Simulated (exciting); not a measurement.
# Electron–core-hole interaction in the Tl L₃ spectrum of TlF, part 2 of 3

Aim: the Tl L₃ absorption edge of TlF with the electron–hole interaction treated explicitly, and what each term of the kernel does.

exciting sodium; X-ray absorption, core-level Bethe-Salpeter equation, exchange and statically screened direct term, Tamm-Dancoff, all-electron LAPW+lo LDA.

So far. Step 3 (A richer basis for the empty states): Against the first ground state the total energy moves by -6 meV an atom and the gap by -0.01 eV.

**4. Screening, kernels and BSE for Tl atom 1**

The absorber has 1 F at 2.43 Å and 4 F at 2.76 Å (5-fold, site symmetry 4mm).

Input file input.xml:

```
<input>
  <title>TlF</title>
  <structure speciespath="." autormt="false" epslat="1.0e-5">
    <crystal>
      <basevect>7.1485126747 0.0000000000 0.0000000000</basevect>
      <basevect>0.0000000000 7.1485126747 0.0000000000</basevect>
      <basevect>0.0000000000 0.0000000000 11.5710198261</basevect>
    </crystal>
    <species speciesfile="Tl.xml" rmt="2.240">
      <atom coord="0.0000000000 0.5000000000 0.7461000000"/>
      <atom coord="0.5000000000 0.0000000000 0.2539000000"/>
    </species>
    <species speciesfile="F.xml" rmt="2.210">
      <atom coord="0.0000000000 0.5000000000 0.1426000000"/>
      <atom coord="0.5000000000 0.0000000000 0.8574000000"/>
    </species>
  </structure>
  <groundstate do="skip" xctype="LDA_PW" ngridk="4 4 3" rgkmax="7" gmaxvr="14" nempty="8" swidth="0.001" maxscl="100" epsengy="1e-5"/>
  <xs xstype="BSE" ngridk="4 4 2" ngridq="4 4 2" vkloff="0.097 0.273 0.493" rgkmax="7" nempty="35" gqmax="3" lmaxapwwf="5" lmaxemat="3" broad="0.10400" tevout="true">
    <energywindow intv="459.823 461.440" points="439"/>
    <screening screentype="full" nempty="59"/>
    <BSE xas="true" xasspecies="1" xasatom="1" xasedge="L3" bsetype="singlet" nstlxas="1 31"/>
    <qpointset>
      <qpoint>0 0 0</qpoint>
    </qpointset>
    <plan>
      <doonly task="xsgeneigvec"/>
      <doonly task="writepmatxs"/>
      <doonly task="scrgeneigvec"/>
      <doonly task="scrwritepmat"/>
      <doonly task="screen"/>
      <doonly task="scrcoulint"/>
    </plan>
  </xs>
</input>
```

Input file input.xml for the exchange start (cutoff and plan only):

```
  gqmax="2"
  <plan>
    <doonly task="exccoulint"/>
  </plan>
```

Input file input.xml for the last start (plan only):

```
  <plan>
    <doonly task="bse"/>
  </plan>
```

Command:

```console
$ OMP_NUM_THREADS=1 mpirun -n 2 exciting
$ OMP_NUM_THREADS=1 mpirun -n 2 exciting
$ OMP_NUM_THREADS=2 exciting
```

Numbers of over 12 decimals in the logs are rounded to 6 here.

Log:

```text
| EXCITING SODIUM started for task xsgeneigvec ( 301)                          =
One-shot GS runs for BSE calculations
One-shot GS runs for k+qmt/2 grids
Info(xsgeneigvec): Generating eigenvectors for Q-point      1
Info(xsgeneigvec): Generation of eigenvectors finished
| EXCITING SODIUM started for task writepmatxs ( 320)                          =
Info(writepmatxs): Momentum matrix elements finished
| EXCITING SODIUM started for task scrgeneigvec ( 401)                         =
One-shot GS runs for BSE calculations
One-shot GS runs for k+qmt/2 grids
Info(xsgeneigvec): Generating eigenvectors for Q-point      1
Using screening GS parameters.
Info(xsgeneigvec): Generation of eigenvectors finished
| EXCITING SODIUM started for task scrwritepmat ( 420)                         =
Info(writepmatxs): Momentum matrix elements finished
Info(scrwritepmat): Momentum matrix elements for screening finished
| EXCITING SODIUM started for task screen ( 430)                               =
Info(screenlauncher): Calculating screening for unshifted q-grid.
Info(screenlauncher): Number of q points:      12
Info(screenlauncher): lowest (partially)  unoccupied state:     27
Info(screenlauncher): highest (partially) occupied state  :     26
Info(screenlauncher): number of occupied states considered:   26
Info(screenlauncher): number of unoccupied states considered:   60
Info(screenlauncher): Starting loop over q-points
Info(screenlauncher): Screening for unshifted q-grid finished
Info(screenlauncher): Screening finished
| EXCITING SODIUM started for task scrcoulint ( 440)                           =
Info(scrcoulintlauncher): Setting up screened Coulomb interaction matrix W.
Info(scrcoulintlauncher): Using momentum transfer vectors from list :   1 to  1
Info(scrcoulintlauncher): Calculating screened Coulomb interaction matrix W
Info(scrcoulintlauncher): Momentum transfer list index: iqmt=  1
Info(scrcoulintlauncher): Momentum transfer: vqmtl=   0.000   0.000   0.000
Info(scrcoulintlauncher): Calculating RR block of W
Info(scrcoulint): Inspecting occupations...
Info(setranges_modxs): Number of non-reduced k-points:       32
Info(setranges_modxs): Number of states considered:       62
Info(setranges_modxs): Number of (partially) occupied states:       62
Info(setranges_modxs): Highest (partially) occupied states:       26
Info(setranges_modxs): Number of (partially) unoccupied states:       36
Info(setranges_modxs): Lowest (partially) unoccupied states:       27
Info(scrcoulint): Selecting transitions...
Info(select_transitions): Inspecting transitions in the  band interval:
  lowest occupied state:   7
  highest occupied state:  10
  lowest unoccupied state:  27
  highest unoccupied state:  57
  Opening gap with a scissor of:      0.000/H      0.000/eV
Info(select_transitions): Number of participating transitions:    3968
Info(scrcoulint): Size of file SCCLI will be about     0.120975 GB
Info(scrcoulint): Using q-grid
Info(scrcoulint): Number of reduced q-points:     12
Info(scrcoulint): Number of non-reduced q-points:     32
Info(scrcoulint): Calculating W(G1,G2,qr) fourier coefficients
Info(scrcoulint): Calculating W matrix elements
Info(scrcoulintlauncher): Screened coulomb interaction finished for iqmt=   1
| EXCITING SODIUM started for task exccoulint ( 441)                           =
Info(exccoulintlauncher): Setting up exchange interaction matrix V.
Info(exccoulintlauncher): Using momentum transfer vectors from list :   1 to  1
Info(exccoulintlauncher):Calculating exchange interaction matrix V
Info(exccoulintlauncher): Momentum transfer list index: iqmt=  1
Info(exccoulintlauncher): Momentum transfer: vqmtl=   0.000   0.000   0.000
Info(exccoulintlauncher): Calculating RR block of V
Info(exccoulint): Inspecting occupations...
Info(setranges_modxs): Number of non-reduced k-points:       32
Info(setranges_modxs): Number of states considered:       62
Info(setranges_modxs): Number of (partially) occupied states:       62
Info(setranges_modxs): Highest (partially) occupied states:       26
Info(setranges_modxs): Number of (partially) unoccupied states:       36
Info(setranges_modxs): Lowest (partially) unoccupied states:       27
Info(exccoulint): Selecting transitions...
Info(select_transitions): Inspecting transitions in the  band interval:
  lowest occupied state:   7
  highest occupied state:  10
  lowest unoccupied state:  27
  highest unoccupied state:  57
  Opening gap with a scissor of:      0.000/H      0.000/eV
Info(select_transitions): Number of participating transitions:    3968
Info(exccoulint): Size of file EXCLI will be about     0.120975 GB
Info(exccoulint): Generating plane wave matrix elements for momentum transfer iqmt=   1
  Timing (in seconds)	   :     868.030
Info(exccoulint): Generating V matrix elements
Info(exccoulint): Zeroing Coulomb potential at G+qmt index:  1
Info(exccoulintlauncher): Exchange interaction finished for iqmt=   1
| EXCITING SODIUM started for task bse ( 445)                                  =
Info(bselauncher): Init time:    1.416025
Info(bselauncher): Setting up and diagonalizing BSE Hamiltonian.
Info(bselauncher): Using momentum transfer vectors from list :   1 to  1
Info(bselauncher): Distributing qmt-points over   1 processes.
Info(bselauncher): BSE type: singlet
Info(bselauncher): Momentum transfer list index: iqmt=  1
Info(bselauncher): Momentum transfer: vqmtl=   0.000   0.000   0.000
Info(bse): Inspecting occupations...
Info(setranges_modxs): Number of non-reduced k-points:       32
Info(setranges_modxs): Number of states considered:       62
Info(setranges_modxs): Number of (partially) occupied states:       62
Info(setranges_modxs): Highest (partially) occupied states:       26
Info(setranges_modxs): Number of (partially) unoccupied states:       36
Info(setranges_modxs): Lowest (partially) unoccupied states:       27
Info(select_transitions): Inspecting transitions in the  band interval:
  lowest occupied state:   7
  highest occupied state:  10
  lowest unoccupied state:  27
  highest unoccupied state:  57
  Opening gap with a scissor of:      0.000/H      0.000/eV
Info(select_transitions): Number of participating transitions:    3968
Info(bse): Selecting transitions...
Info(bse):bsegap (eV): 12524.448253
Info(bse): Assembling BSE matrix
  RR/RA blocks of global BSE-Hamiltonian:
  Size of the Hamiltonian:    3968
  Number of k-points:      32
  Distributing matrix to   1 processes
  Local matrix shape   3968 x  3968
Info(bse): max local RAM needed for BSE matrices ~     0.234619 GB
Info(setup_bse_block): Setting up RR part of hamiltonian
Info(setup_bse_block): Singlet spin state
Info(bse): Diagonalizing RR Hamiltonian (TDA)
Info(bse): Invoking Lapack routine ZHEEVR
      3968 eigen solutions found in the interval:
         i1=       1 i2=    3968
Info(bse): Writing excition energies and oscillator strengths to text file.
Info(makespectrum_dist): Making spectrum using formula for coupling with time reversed AR basis.
Info(makespectrum_dist): Using formalism for vanishing momentum transfer.
Info(writederived): Writing quantities derived from the macroscopic dielectric function.
Info(bselauncher): Spectrum finished for iqmt=  1
Info(bselauncher): All done for BSE type singlet
```

Run time: 25 min. Hardware: 2 MPI ranks of Arm Neoverse V1, shared host.

Wall time by task: xsgeneigvec 8.4 s, writepmatxs 15 s, scrgeneigvec 5.7 s, scrwritepmat 4.9 s, screen 3.9 min, scrcoulint 4.5 min, exccoulint 15 min, bse 57 s.

The Tl L₃ spectrum of Tl atom 1 (energy from the Kohn–Sham onset, core level to the lowest empty state found on the meshes used, 12524.41 eV; the ground-state mesh sets it, and the shifted mesh has its lowest transition 0.03 eV above it; Im ε scaled to the maximum of the singlet run; cut below the end of the band set):

| E (eV) | isotropic | ε ⊥ c | ε ∥ c |
| --- | --- | --- | --- |
| -11.5 | 0.04 | 0.04 | 0.04 |
| -11.0 | 0.04 | 0.04 | 0.04 |
| -10.5 | 0.05 | 0.05 | 0.04 |
| -10.0 | 0.05 | 0.05 | 0.05 |
| -9.5 | 0.05 | 0.05 | 0.05 |
| -9.0 | 0.05 | 0.06 | 0.05 |
| -8.5 | 0.06 | 0.06 | 0.06 |
| -8.0 | 0.06 | 0.06 | 0.06 |
| -7.5 | 0.07 | 0.07 | 0.06 |
| -7.0 | 0.07 | 0.07 | 0.07 |
| -6.5 | 0.08 | 0.08 | 0.07 |
| -6.0 | 0.08 | 0.08 | 0.08 |
| -5.5 | 0.09 | 0.09 | 0.09 |
| -5.0 | 0.10 | 0.10 | 0.10 |
| -4.5 | 0.11 | 0.11 | 0.10 |
| -4.0 | 0.12 | 0.12 | 0.12 |
| -3.5 | 0.13 | 0.14 | 0.13 |
| -3.0 | 0.15 | 0.15 | 0.14 |
| -2.5 | 0.17 | 0.17 | 0.16 |
| -2.0 | 0.19 | 0.19 | 0.18 |
| -1.5 | 0.21 | 0.22 | 0.20 |
| -1.0 | 0.23 | 0.24 | 0.22 |
| -0.5 | 0.26 | 0.26 | 0.24 |
| 0.0 | 0.28 | 0.28 | 0.26 |
| 0.5 | 0.30 | 0.31 | 0.29 |
| 1.0 | 0.32 | 0.33 | 0.31 |
| 1.5 | 0.35 | 0.35 | 0.34 |
| 2.0 | 0.37 | 0.38 | 0.36 |
| 2.5 | 0.40 | 0.41 | 0.39 |
| 3.0 | 0.43 | 0.43 | 0.42 |
| 3.5 | 0.46 | 0.46 | 0.46 |
| 4.0 | 0.50 | 0.50 | 0.50 |
| 4.5 | 0.54 | 0.54 | 0.54 |
| 5.0 | 0.60 | 0.59 | 0.60 |
| 5.5 | 0.66 | 0.65 | 0.67 |
| 6.0 | 0.73 | 0.72 | 0.74 |
| 6.5 | 0.80 | 0.79 | 0.81 |
| 7.0 | 0.86 | 0.85 | 0.86 |
| 7.5 | 0.90 | 0.91 | 0.90 |
| 8.0 | 0.94 | 0.95 | 0.92 |
| 8.5 | 0.96 | 0.98 | 0.93 |
| 9.0 | 0.98 | 1.00 | 0.93 |
| 9.5 | 0.99 | 1.01 | 0.94 |
| 10.0 | 1.00 | 1.02 | 0.95 |
| 10.5 | 1.00 | 1.02 | 0.95 |
| 11.0 | 1.00 | 1.01 | 0.96 |
| 11.5 | 0.99 | 1.00 | 0.96 |
| 12.0 | 0.97 | 0.98 | 0.95 |
| 12.5 | 0.95 | 0.95 | 0.94 |
| 13.0 | 0.93 | 0.93 | 0.93 |
| 13.5 | 0.91 | 0.90 | 0.91 |
| 14.0 | 0.88 | 0.87 | 0.90 |
| 14.5 | 0.86 | 0.85 | 0.88 |
| 15.0 | 0.83 | 0.82 | 0.86 |
| 15.5 | 0.81 | 0.79 | 0.84 |
| 16.0 | 0.79 | 0.77 | 0.82 |
| 16.5 | 0.77 | 0.75 | 0.81 |
| 17.0 | 0.76 | 0.74 | 0.80 |
| 17.5 | 0.75 | 0.73 | 0.79 |
| 18.0 | 0.74 | 0.72 | 0.78 |
| 18.5 | 0.73 | 0.71 | 0.77 |
| 19.0 | 0.72 | 0.70 | 0.75 |
| 19.5 | 0.70 | 0.68 | 0.73 |
| 20.0 | 0.67 | 0.65 | 0.71 |
| 20.5 | 0.65 | 0.63 | 0.69 |

Maxima (height): 10.5 eV (1.00).

The Hamiltonian has 3968 rows. The lowest groups of eigenvalues and the brightest ones, on the scale above (the program counts from the shifted mesh's onset, 0.03 eV higher). Core spinors bring spin-forbidden partners, so dark means forbidden by spin or by symmetry, and the shifted mesh splits states that symmetry would keep together:

| energy (eV) | states within 10 meV | relative strength |
| --- | --- | --- |
| -1.289 | 4 | 0.07 |
| -1.275 | 4 | 0.056 |
| -1.030 | 4 | 0.16 |
| -0.496 | 4 | 0.018 |
| -0.410 | 4 | 0.012 |
| -0.362 | 4 | 0.015 |
| 6.760 | 4 | 0.38 |
| 6.962 | 4 | 1.00 |
| 6.974 | 4 | 1.00 |
| 7.390 | 4 | 0.44 |
| 7.575 | 8 | 0.23 |
| 9.452 | 4 | 0.29 |
| 9.468 | 4 | 0.29 |

**5. Independent particles**

input.xml: that of step 4 with these lines changed.

```diff
@@ -21,3 +21,3 @@
     <screening screentype="full" nempty="59"/>
-    <BSE xas="true" xasspecies="1" xasatom="1" xasedge="L3" bsetype="singlet" nstlxas="1 31"/>
+    <BSE xas="true" xasspecies="1" xasatom="1" xasedge="L3" bsetype="IP" nstlxas="1 31"/>
     <qpointset>
@@ -26,8 +26,3 @@
     <plan>
-      <doonly task="xsgeneigvec"/>
-      <doonly task="writepmatxs"/>
-      <doonly task="scrgeneigvec"/>
-      <doonly task="scrwritepmat"/>
-      <doonly task="screen"/>
-      <doonly task="scrcoulint"/>
+      <doonly task="bse"/>
     </plan>
```

Command:

```console
$ OMP_NUM_THREADS=2 exciting
```

Log:

```text
| EXCITING SODIUM started for task bse ( 445)                                  =
Info(bselauncher): Init time:    1.426623
Info(bselauncher): Setting up and diagonalizing BSE Hamiltonian.
Info(bselauncher): Using momentum transfer vectors from list :   1 to  1
Info(bselauncher): Distributing qmt-points over   1 processes.
Info(bselauncher): BSE type: IP
Info(bselauncher): Momentum transfer list index: iqmt=  1
Info(bselauncher): Momentum transfer: vqmtl=   0.000   0.000   0.000
Info(bse): Inspecting occupations...
Info(setranges_modxs): Number of non-reduced k-points:       32
[...]
highest unoccupied state:  57
  Opening gap with a scissor of:      0.000/H      0.000/eV
Info(select_transitions): Number of participating transitions:    3968
Info(bse): Selecting transitions...
Info(bse):bsegap (eV): 12524.448253
Info(bse): IP requested, nothing much to do
Info(bse): Writing excition energies and oscillator strengths to text file.
Info(makespectrum_dist): Making spectrum using formula for coupling with time reversed AR basis.
Info(makespectrum_dist): Using formalism for vanishing momentum transfer.
Info(writederived): Writing quantities derived from the macroscopic dielectric function.
Info(bselauncher): Spectrum finished for iqmt=  1
Info(bselauncher): All done for BSE type IP
```

Elapsed: 3 s, on 2 threads.

Maxima (height): 15.2 eV (0.94). The spectrum differs from the singlet run by 30 % r.m.s. Moving the earlier curve by +4.0 eV leaves 8 %. The highest maximum lies at 15.2 eV (0.94), against 10.5 eV (1.00).

**6. Exchange alone**

input.xml: that of step 5 with these lines changed.

```diff
@@ -21,3 +21,3 @@
     <screening screentype="full" nempty="59"/>
-    <BSE xas="true" xasspecies="1" xasatom="1" xasedge="L3" bsetype="IP" nstlxas="1 31"/>
+    <BSE xas="true" xasspecies="1" xasatom="1" xasedge="L3" bsetype="RPA" nstlxas="1 31"/>
     <qpointset>
```

Command:

```console
$ OMP_NUM_THREADS=2 exciting
```

Log:

```text
| EXCITING SODIUM started for task bse ( 445)                                  =
Info(bselauncher): Init time:    1.413949
Info(bselauncher): Setting up and diagonalizing BSE Hamiltonian.
Info(bselauncher): Using momentum transfer vectors from list :   1 to  1
Info(bselauncher): Distributing qmt-points over   1 processes.
Info(bselauncher): BSE type: RPA
Info(bselauncher): Momentum transfer list index: iqmt=  1
Info(bselauncher): Momentum transfer: vqmtl=   0.000   0.000   0.000
Info(bse): Inspecting occupations...
Info(setranges_modxs): Number of non-reduced k-points:       32
[...]
Info(setup_bse_block): Setting up RR part of hamiltonian
Info(setup_bse_block): Using RPA approximation
Info(bse): Diagonalizing RR Hamiltonian (TDA)
Info(bse): Invoking Lapack routine ZHEEVR
      3968 eigen solutions found in the interval:
         i1=       1 i2=    3968
Info(bse): Writing excition energies and oscillator strengths to text file.
Info(makespectrum_dist): Making spectrum using formula for coupling with time reversed AR basis.
Info(makespectrum_dist): Using formalism for vanishing momentum transfer.
Info(writederived): Writing quantities derived from the macroscopic dielectric function.
Info(bselauncher): Spectrum finished for iqmt=  1
Info(bselauncher): All done for BSE type RPA
```

Wall time 58 s (2 threads).

Maxima (height): 15.2 eV (0.94). The spectrum is that of the independent-particle run within 1 %.

**7. A changed run**

In this try the input is made faulty on purpose, to show what that does.

input.xml: that of step 6 with these lines changed.

```diff
@@ -18,6 +18,6 @@
   <groundstate do="skip" xctype="LDA_PW" ngridk="4 4 3" rgkmax="7" gmaxvr="14" nempty="8" swidth="0.001" maxscl="100" epsengy="1e-5"/>
-  <xs xstype="BSE" ngridk="4 4 2" ngridq="4 4 2" vkloff="0.097 0.273 0.493" rgkmax="7" nempty="35" gqmax="3" lmaxapwwf="5" lmaxemat="3" broad="0.10400" tevout="true">
+  <xs xstype="BSE" ngridk="4 4 2" ngridq="4 4 2" vkloff="0.097 0.273 0.493" rgkmax="7" nempty="7" gqmax="3" lmaxapwwf="5" lmaxemat="3" broad="0.10400" tevout="true">
     <energywindow intv="459.823 461.440" points="439"/>
     <screening screentype="full" nempty="59"/>
-    <BSE xas="true" xasspecies="1" xasatom="1" xasedge="L3" bsetype="RPA" nstlxas="1 31"/>
+    <BSE xas="true" xasspecies="1" xasatom="1" xasedge="L3" bsetype="singlet" nstlxas="1 3"/>
     <qpointset>
@@ -26,3 +26,4 @@
     <plan>
-      <doonly task="bse"/>
+      <doonly task="writepmatxs"/>
+      <doonly task="scrcoulint"/>
     </plan>
```

Input file input.xml for the exchange start (cutoff and plan only):

```
  gqmax="2"
  <plan>
    <doonly task="exccoulint"/>
  </plan>
```

Input file input.xml for the last start (plan only):

```
  <plan>
    <doonly task="bse"/>
  </plan>
```

Command:

```console
$ OMP_NUM_THREADS=1 mpirun -n 2 exciting
$ OMP_NUM_THREADS=1 mpirun -n 2 exciting
$ OMP_NUM_THREADS=2 exciting
```

Log:

```text
| EXCITING SODIUM started for task writepmatxs ( 320)                          =
Info(writepmatxs): Momentum matrix elements finished
| EXCITING SODIUM started for task scrcoulint ( 440)                           =
Info(scrcoulintlauncher): Setting up screened Coulomb interaction matrix W.
Info(scrcoulintlauncher): Using momentum transfer vectors from list :   1 to  1
Info(scrcoulintlauncher): Calculating screened Coulomb interaction matrix W
Info(scrcoulintlauncher): Momentum transfer list index: iqmt=  1
[...]
Info(setup_bse_block): Setting up RR part of hamiltonian
Info(setup_bse_block): Singlet spin state
Info(bse): Diagonalizing RR Hamiltonian (TDA)
Info(bse): Invoking Lapack routine ZHEEVR
       384 eigen solutions found in the interval:
         i1=       1 i2=     384
Info(bse): Writing excition energies and oscillator strengths to text file.
Info(makespectrum_dist): Making spectrum using formula for coupling with time reversed AR basis.
Info(makespectrum_dist): Using formalism for vanishing momentum transfer.
Info(writederived): Writing quantities derived from the macroscopic dielectric function.
Info(bselauncher): Spectrum finished for iqmt=  1
Info(bselauncher): All done for BSE type singlet
```

The job ended after 4.1 min (2 MPI ranks).

Wall time by task: writepmatxs 12 s, scrcoulint 2.4 min, exccoulint 87 s, bse 1.6 s.

The input has a fault: far too few conduction bands in the BSE. Against the singlet run the r.m.s. difference is 98 %. The highest maximum lies at 0.5 eV (0.07), against 10.5 eV (1.00). The first bright state moves from -1.29 to -0.98 eV. Transitions to the missing bands are absent and can't mix into the lines that are left.

| E (eV) | first run | this run |
| --- | --- | --- |
| -11.0 | 0.04 | 0.00 |
| -10.0 | 0.05 | 0.01 |
| -9.0 | 0.05 | 0.01 |
| -8.0 | 0.06 | 0.01 |
| -7.0 | 0.07 | 0.01 |
| -6.0 | 0.08 | 0.01 |
| -5.0 | 0.10 | 0.02 |
| -4.0 | 0.12 | 0.02 |
| -3.0 | 0.15 | 0.03 |
| -2.0 | 0.19 | 0.05 |
| -1.0 | 0.23 | 0.06 |
| 0.0 | 0.28 | 0.07 |
| 1.0 | 0.32 | 0.07 |
| 2.0 | 0.37 | 0.06 |
| 3.0 | 0.43 | 0.05 |
| 4.0 | 0.50 | 0.04 |
| 5.0 | 0.60 | 0.03 |
| 6.0 | 0.73 | 0.02 |
| 7.0 | 0.86 | 0.02 |
| 8.0 | 0.94 | 0.01 |
| 9.0 | 0.98 | 0.01 |
| 10.0 | 1.00 | 0.01 |
| 11.0 | 1.00 | 0.01 |
| 12.0 | 0.97 | 0.01 |
| 13.0 | 0.93 | 0.00 |
| 14.0 | 0.88 | 0.00 |
| 15.0 | 0.83 | 0.00 |
| 16.0 | 0.79 | 0.00 |
| 17.0 | 0.76 | 0.00 |
| 18.0 | 0.74 | 0.00 |
| 19.0 | 0.72 | 0.00 |
| 20.0 | 0.67 | 0.00 |

(Part 2 of 3 ends here.)

[Banner, clock and machine lines of the logs are left out without a mark of their own.]

[Logs are printed without paths, hosts, clocks, repeated set-up lines and the standing remarks that a program may print on its own settings, such as how far it seeks lower states.]

[Hosts, paths, dates, database ids (printed as entryN), source tags and the programs' standing remarks are cut or masked in the printed files.]
